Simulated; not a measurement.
# SrAl2S4 (Cccm): V_S-Sb_Al, q = 0, part 2 of 2

One charge state (0) of a complex in SrAl2S4 (Cccm), run in a cell of 56 host atoms with 1 site emptied and Sb put on another atom's site.

Plane-wave PAW DFT, PBEsol; relaxation and single points of a defect supercell.

So far: The structure; Relaxation, PBEsol.

## Step 3: Single point

Level of this step: plane-wave PAW DFT, PBEsol; single point of a neutral defect supercell on the structure relaxed with PBEsol.

This run also reports how far each state near the gap is spread, and the spin density at the nuclei.

q0_M2.point/input.yaml reads:

```yaml
crystal:
  checkpoint: "../q0_M2.relax.run"
  host: checkpoint
basis:
  ecutwfc: 420
  xc_grid: 2
hamiltonian:
  xc: pbesol
kpoints:
  mp_grid: { grid: [1, 1, 1], shift: [0.25, 0.25, 0.25] }
magnetization:
  spin_polarized: true
  initial_magnetization: 2
  spin_locking: { lock_magnetization: hard }
scf:
  occupations: { method: fixed }
  max_iter: 80
output:
  forces: true
  eigenvalues: true
  charged_corrections:
    epsilon: [5.15, 4.65, 4.64]
    static_epsilon: [9.32, 8.46, 7.92]
    defect_position: [0.40014, 0.519295, 0.855177]
  eigenstates: { localisation: true }
  populations: true
  efg: {}
  band_densities: [{ bands: [v1, v1] }, { bands: [c1, c1] }]
  write_density: true
  write_potential: true
  volumetric_format: npy
checkpoint:
  read: "../q0_M2.relax.run"
  write: "../q0_M2.point.run"
  compress: false
  write_wavefunctions: false
  write_every: 100000
```

Launch:

```
> dft run input.yaml --threads 4 --pin off --max-ram 6594MiB --backend cpu --events-out ev --progress --plain --runs-dir out
```

Numbers of over 12 decimals in the logs are rounded to 6 here.

The log of the run:

```text
[...]
crystal.checkpoint: the structure is that of <dir>, a `relax` run, at its step 10: its result, under pbesol at a charge of 0 e; 55 atoms read, 0 with a starting moment; crystal.structure_sha256 for this input is
Sr, Sb: output.efg is read without spin–orbit coupling, which moves field gradients at and beside such atoms by some per cent and up to a factor of two; PAW files take it under magnetization.noncollinear and magnetization.spin_orbit
[...]
Crystal: 55 atoms, lattice volume = 1277.713 Å³
Basis set: ecut = 420 eV, 24919 PW (Γ), exchange–correlation on 200×162×160 points (8 copies of the dense FFT grid, shifted against one another)
Bands: 219, of which v1, the nominal top of the filled ones, is band 163 counted from 1 (162 counted from 0)
Symmetry: 1 space group operations
[...]
k-points: 1
[...]
Stability of the state it starts from, as read at its close in the collinear treatment: not read negative (Ritz values of 1 − χ₀K, real part plus size of imaginary part, from 1.0 to 1.4, by its mixing steps under no symmetry); [...]
Starting moments: Σ|m| = 2 μB on 55 of 55 sites; this step starts from the density that it was given
[...]
SCF iter   1: F=—  HF=-69722.407620 eV  |F-HF|=—  |Δ(HF+E_count)|=         —  Δρ=2.96e-7 (↑2.85e-7 ↓2.96e-7)  dr2=9.26e-9  dr2_m=2.20e-11  M=2.000 μB ∫|m|=2.068 μB  β_m=0.30  ethr=8.92e-12  ⟨swp⟩=4.0  Hψ=1058  notcnv=0
[...]
SCF iter   2: F=-69722.407620 eV  HF=-69722.407620 eV  |F-HF|=1.11e-8  |Δ(HF+E_count)|=   4.69e-9  Δρ=2.11e-7 (↑2.07e-7 ↓2.11e-7)  dr2=5.34e-9  dr2_m=1.08e-11  M=2.000 μB ∫|m|=2.068 μB  ethr=2.84e-12  ⟨swp⟩=7.0  Hψ=2040  notcnv=0
SCF 1 converged in 2 iterations: F = -69722.407620 eV  dr2 = 5.34e-9
[...]
SCF converged after 2 iterations
[...]
Magnetization: 2.0000 μB (164.0000 up, 162.0000 down)
Absolute magnetization: 2.0719 μB (∫|ρ↑−ρ↓|, with the PAW one-centre terms)
[...]
Per-site moments (μB) at R_I (Å): [(0.00736062, 1.258050), (0.00291959, 1.234972), (0.00247169, 1.261792), [... 52 left out ...]
Free energy (F): -69722.407620 eV
[...]
Internal energy: -69722.407620 eV  (E = F + TS)
E sigma→0 (E₀):  -69722.407620 eV
Fermi energy:    6.211709 (↑ 6.211709, ↓ 4.547797) eV
[...]
--- Forces (eV/Å), atoms counted from 1 ---
  atom   1  Sr    -0.00160183     0.00204180     0.00136335
  atom   2  Sr    -0.00163875    -0.00064036     0.00333132
  [... 3 atoms left out ...]
  atom   6  Sr    -0.00284557    -0.00116210    -0.00129319
  [... 2 atoms left out ...]
  atom   9  Al     0.00939785     0.00369446     0.00163766
  [... 2 atoms left out ...]
  atom  12  Al     0.00037629     0.00041138    -0.00324532
  [... 1 atom left out ...]
  atom  14  Sb    -0.01024428     0.00405090    -0.00773178
  [... 10 atoms left out ...]
  atom  25  S      0.00185807     0.00287528     0.00131144
  atom  26  S     -0.00476082    -0.00464911     0.00071387
  [... 3 atoms left out ...]
  atom  30  S      0.00508482    -0.00281019     0.00309364
  [... 1 atom left out ...]
  atom  32  S      0.00357762    -0.00096263    -0.00113774
  [... 15 atoms left out ...]
  atom  48  S     -0.00103099     0.00141262     0.00278262
  atom  49  S     -0.00094059     0.00069818     0.00314506
  [... 6 atoms left out ...]
  max |Σ_I F_I| component: 2.16e-5 eV/Å
--- PAW observables at the nuclei: V_zz in 10²¹ V/m², potentials from the cell's mean, atoms counted from 1 ---
  [... 10 lines on atoms farther from the defect left out ...]
  atom   6  Sr V_zz =    +4.471321   η = 0.8409   by run symmetry: allowed
            electrostatic potential = -5506.312920 V   contact ρ = 400380.865045 e/Å³   contact ρ_s (e/Å³): all electrons +0.125422, valence +0.125117
  [... 4 lines on atoms farther from the defect left out ...]
  atom   9  Al V_zz =    -1.627873   η = 0.7999   by run symmetry: allowed
[...]
atom  12  Al V_zz =    +2.634658   η = 0.8165   by run symmetry: allowed
[...]
atom  14  Sb V_zz =   -26.184444   η = 0.8576   by run symmetry: allowed
[...]
atom  25  S  V_zz =    +8.283040   η = 0.8824   by run symmetry: allowed
[...]
atom  26  S  V_zz =    -5.219868   η = 0.5976   by run symmetry: allowed
[...]
atom  30  S  V_zz =    -6.060765   η = 0.2170   by run symmetry: allowed
[...]
atom  32  S  V_zz =    -5.006560   η = 0.5863   by run symmetry: allowed
[...]
atom  48  S  V_zz =   +10.638676   η = 0.8517   by run symmetry: allowed
[...]
atom  49  S  V_zz =    -5.757417   η = 0.5130   by run symmetry: allowed
[...]
--- Band table (eV) ---
[...]
--- Löwdin populations: 55 sites ---
  site symbol       q [e]    m [muB]
     0     Sr      8.3209     0.0020
     1     Sr      8.3313     0.0010
  [... 3 atoms left out ...]
     5     Sr      8.3251     0.0063
  [... 2 atoms left out ...]
     8     Al      2.4884     0.0072
  [... 2 atoms left out ...]
    11     Al      2.6446     0.3337
  [... 1 atom left out ...]
    13     Sb     14.6983     0.8056
  [... 10 atoms left out ...]
    24      S      6.6016     0.1916
    25      S      6.5671     0.0079
  [... 3 atoms left out ...]
    29      S      6.6726     0.2216
  [... 1 atom left out ...]
    31      S      6.5872     0.0266
  [... 15 atoms left out ...]
    47      S      6.5113     0.0737
    48      S      6.5649     0.0042
  [... 6 atoms left out ...]
  spilling = 0.012210 (of n_electrons = 326.000000)
--- Band densities, each state counted as filled ---
  window                                       electrons  max residual (eV)  cut levels
  bands: [v1, v1]                    1.000000 + 1.000000             1.2e-5           0
  bands: [c1, c1]                    1.000000 + 1.000000             1.6e-5           0
```

Run time: 29 s. Hardware: 4 threads of Arm Neoverse V2, shared host; peak memory 3 GiB; 1.9 min of CPU time.

From eigenstates.tsv, first k-point; energies on the run's zero. The participation number counts the atoms that a state is spread over, of 55; bands count from 0.

```
spin  band  energy (eV)  occupation  participation  largest share on  share
down   156        4.163        1.00           19.7               S30   0.13
down   157        4.242        1.00           20.2               S54   0.14
down   158        4.286        1.00           21.9               S30   0.13
down   159        4.303        1.00           23.4               S34   0.06
down   160        4.332        1.00           28.2               S30   0.09
down   161        4.548        1.00            7.4               S30   0.31
down   162        6.509        0.00            7.1              Sb14   0.28
down   163        6.881        0.00            5.4              Sb14   0.39
down   164        7.715        0.00            6.7              Sb14   0.32
down   165        8.483        0.00           39.9               Sr3   0.06
down   166        8.541        0.00           39.7              Al20   0.05
  up   158        4.253        1.00           14.9               S30   0.16
  up   159        4.298        1.00           25.8               S34   0.06
  up   160        4.317        1.00           29.8               S50   0.06
  up   161        4.436        1.00           11.2               S30   0.22
  up   162        5.905        1.00            7.8              Sb14   0.24
  up   163        6.212        1.00            5.4              Sb14   0.39
  up   164        7.519        0.00            6.2              Sb14   0.33
  up   165        8.444        0.00           40.7               Sr8   0.07
  up   166        8.491        0.00           41.0              Al12   0.06
  up   167        8.557        0.00           35.1              Al24   0.07
  up   168        8.605        0.00           45.1              Sb14   0.04
```

Under PBEsol at one point at (¼, ¼, ¼), the highest filled state is spin up, spread over 5 of 55 atoms, and the lowest empty one, 0.30 eV above it, is spin down, spread over 7 of 55 atoms.

Löwdin populations of the atoms near the centre, and their excess over far atoms of the same element, which can also hold differences between inequivalent host sites (the log counts sites from 0):

```
atom  distance from the centre (Å)  electrons  excess
Sb14                          0.40     14.698       -
 S48                          2.47      6.511  -0.057
Al12                          2.51      2.645   0.190
 S25                          3.02      6.602   0.034
 S30                          3.08      6.673   0.105
 Sr6                          3.35      8.325   0.007
 S49                          3.42      6.565  -0.003
 S32                          3.67      6.587   0.019
```

The largest moments in the atoms' spheres: Sb14 0.26, S30 0.13, S25 0.11, Al12 0.07, S48 0.04, S28 0.03 μB.

Isotropic hyperfine couplings from the contact spin densities (Fermi contact term with core polarisation, no dipolar part), the largest:

```
atom  isotope  distance from the centre (Å)  contact spin density (e/Å³)  A (MHz)
Sb14    121Sb                          0.40                         10.5    840.3
Al12     27Al                          2.51                         1.90    163.8
 S25      33S                          3.02                         1.05     26.8
Al16     27Al                          5.84                        0.181     15.6
 S32      33S                          3.67                        0.517     13.2
 S30      33S                          3.08                        0.511     13.0
Al10     27Al                          5.47                        0.126     10.9
Al24     27Al                          6.14                       0.0888      7.7
 S29      33S                          6.19                        0.267      6.8
Al19     27Al                          5.71                       0.0775      6.7
```

Spin density in the bc plane at fractional x = 0.400, through the centre, with atoms of Sr and Al and Sb and S within 0.45 Å of it.

Ten even steps from '0' (-0.07 × 1e-2 e/Å³) to '9' (8.96 × 1e-2 e/Å³), each cell a mean:
```
0000000000001247995200100000000000
0000000000000135544310000000000000
0000000000000000054121000000000000
0000000000000000022132000000000000
0000000000000112456542000000000000
0000000000000112455421000000000000
0000000000000011222210000000000000
0000000000000000111000000000000000
0000000000000000000000000000000000
0000000000000000000000000000000000
0000000000000000000000000000000000
0000000000000000000000000000000000
0000000000000000000000000000000000
0000000000000000000000000000000000
0000000000000000000000000000000000
0000000000000000000000000000000000
0000000000000000000000000000000000
0000000000000000000000000000000000
0000000000000000000000000000000000
0000000000000000000000000000000000
0000000000000000000000000000000000
0000000000000000000000000000000000
0000000000000011100122000000000000
0000000000001134431023200000000000
```
Columns run along b (12.0 Å), rows up along c (11.9 Å). Atoms in or near the plane, at fractional coordinates: Sr at (0.88, 0.12), Sr at (0.87, 0.64), Al at (0.62, 0.38), Sb at (0.53, 0.89), Al at (0.13, 0.37), Al at (0.13, 0.87), S at (0.92, 0.33), S at (0.92, 0.83), S at (0.42, 0.33).

Electrostatic potential energy in the bc plane at fractional x = 0.400, through the centre, with atoms of Sr and Al and Sb and S within 0.45 Å of it. With pseudopotentials it is smooth inside the atoms' cores, unlike the true potential.

Ten even steps from '0' (-32 eV) to '9' (10 eV), each cell a mean:
```
9988778999999987656788999999999999
9876788999999985322368999999998789
8645557899999985222237999999962115
6656655899999997422237899999960110
6865446899999999865568999999984101
8988778999999999998899999999998767
9999999999999999999999999987778899
9999999999999999999999999874224789
9999999999999999999999999850000378
9986679999999999999876799862000268
9862037999999999999853479987423578
9973126899999999999875579998877889
9988778999999999998887889999999999
9876789999999888987555789999987789
8645557999996212575566568999961125
6646656899995011166566568999950111
7865456899998410278755578999983102
8988778999999876789988889999998767
9999999999999999999999999988888999
9999999999999999999999999875335789
9999999999999999999999999861000378
9986678999999999999987899872000168
9862026899999999999864579986311368
9974115899999999999886689998877789
```
Columns run along b (12.0 Å; values clipped at the 3rd and 97th percentile), rows up along c (11.9 Å). Atoms in or near the plane, at fractional coordinates: Sr at (0.88, 0.12), Sr at (0.87, 0.64), Al at (0.62, 0.38), Sb at (0.53, 0.89), Al at (0.13, 0.37), Al at (0.13, 0.87), S at (0.92, 0.33), S at (0.92, 0.83), S at (0.42, 0.33).

Valence density in the bc plane at fractional x = 0.400, through the centre, with atoms of Sr and Al and Sb and S within 0.45 Å of it. It is the smooth field of the valence electrons, not physical close to the nuclei.

Values in e/Å³, 13 rows by 16 columns, each cell a mean:
```
 0  0  1  0  0  0  0  1  2  1  0  0  0  0  0  0
 0  0  0  0  0  0  0  1 11  3  0  0  0  0  1  1
 1  0  0  0  0  0  0  0  1  0  0  0  0  0  1  1
 0  0  0  0  0  0  0  0  0  0  0  0  0  0  0  0
 0  0  0  0  0  0  0  0  0  0  0  0  1  2  1  0
 0  1  1  0  0  0  0  0  0  1  1  0  0  1  1  0
 0  1  1  0  0  0  0  0  0  0  1  0  0  0  0  0
 0  0  0  0  0  0  1  1  0  0  0  0  0  0  1  1
 1  0  0  0  0  0  1  1  1  0  0  0  0  0  1  1
 0  0  0  0  0  0  0  1  0  0  0  0  0  0  0  1
 0  0  0  0  0  0  0  0  0  0  0  0  0  1  1  0
 0  0  0  0  0  0  0  0  0  0  0  0  1  2  2  0
 0  1  1  0  0  0  0  0  0  0  1  0  0  1  1  0
```
Columns run along b (12.0 Å), rows up along c (11.9 Å). Atoms in or near the plane, at fractional coordinates: Sr at (0.88, 0.12), Sr at (0.87, 0.64), Al at (0.62, 0.38), Sb at (0.53, 0.89), Al at (0.13, 0.37), Al at (0.13, 0.87), S at (0.92, 0.33), S at (0.92, 0.83), S at (0.42, 0.33).

From the caveats of place-levels on the PBEsol run of this state at one point at (¼, ¼, ¼), each cut to its opening words:

- charge 0 (2 μB): its displacements don't fall off away from the defect: farther atoms stand 0.017 Å off the host's places

## Step 4: What came out

```json
{
  "charge": "0",
  "total moment": "2.00 μB, locked in the input",
  "energy over the lowest state of this charge, uncorrected": "0.27 eV",
  "energy gained in the first finished relaxation of this state as set up": "3.30 eV, from the randomly displaced start",
  "largest displacement from the ideal sites": "0.94 Å",
  "atoms nearest to the centre": "Sb 0.40, S 2.47, Al 2.51, S 3.02, S 3.08, Sr 3.35 Å",
  "highest filled state at the first k-point": "spin up, spread over 5 of 55 atoms",
  "lowest empty state at the first k-point": "0.30 eV above it, spin down, spread over 7 of 55 atoms",
  "largest contact hyperfine coupling": "840 MHz (121Sb, Sb14)"
}
```

**Reading.** At charge 0 the cell relaxes by 3.30 eV from its start (a figure that depends in part on that start) in its first finished relaxation; after the last one (PBEsol) atoms stand up to 0.94 Å from the ideal sites; at the first k-point the highest filled state is spread over 5 of 55 atoms and the lowest empty one lies 0.30 eV above it. place-levels (PBEsol) holds charge 0 at 0 μB (lowest) and 2 μB (0.27 eV over the lowest), and puts (+1/0) at 1.73 eV (no change of the lowest state) and (0/−1) at 2.04 eV above the valence top, with a gap of 3.80 eV. Another run of this charge, with another spin or start, lies 0.27 eV lower under PBEsol at one point at (¼, ¼, ¼), so this is not the ground state. The energy fell by 3.301 eV from the randomly displaced start; against the sites as typed, Sb14 ends farthest off, by 0.94 Å, once the mean shift is taken out. What this leaves open: one k-point off the zone centre stands for the whole zone; PBEsol makes the gap too small and tends to spread out bound carriers; spin–orbit coupling, which can matter with heavy atoms, is left out.

[Logs are printed without paths, hosts, clocks, repeated set-up lines and the standing remarks that a program may print on its own settings, such as how far it seeks lower states.]

[Hosts, paths, dates, database ids (printed as entryN), source tags and the programs' standing remarks are cut or masked in the printed files.]

[A defect's name tells the site on which it was built; relaxed atoms can leave that site.]

[For some hosts the program warned that the k-mesh of the response run may be too coarse for force constants and the static dielectric constant; such warnings are not shown here.]
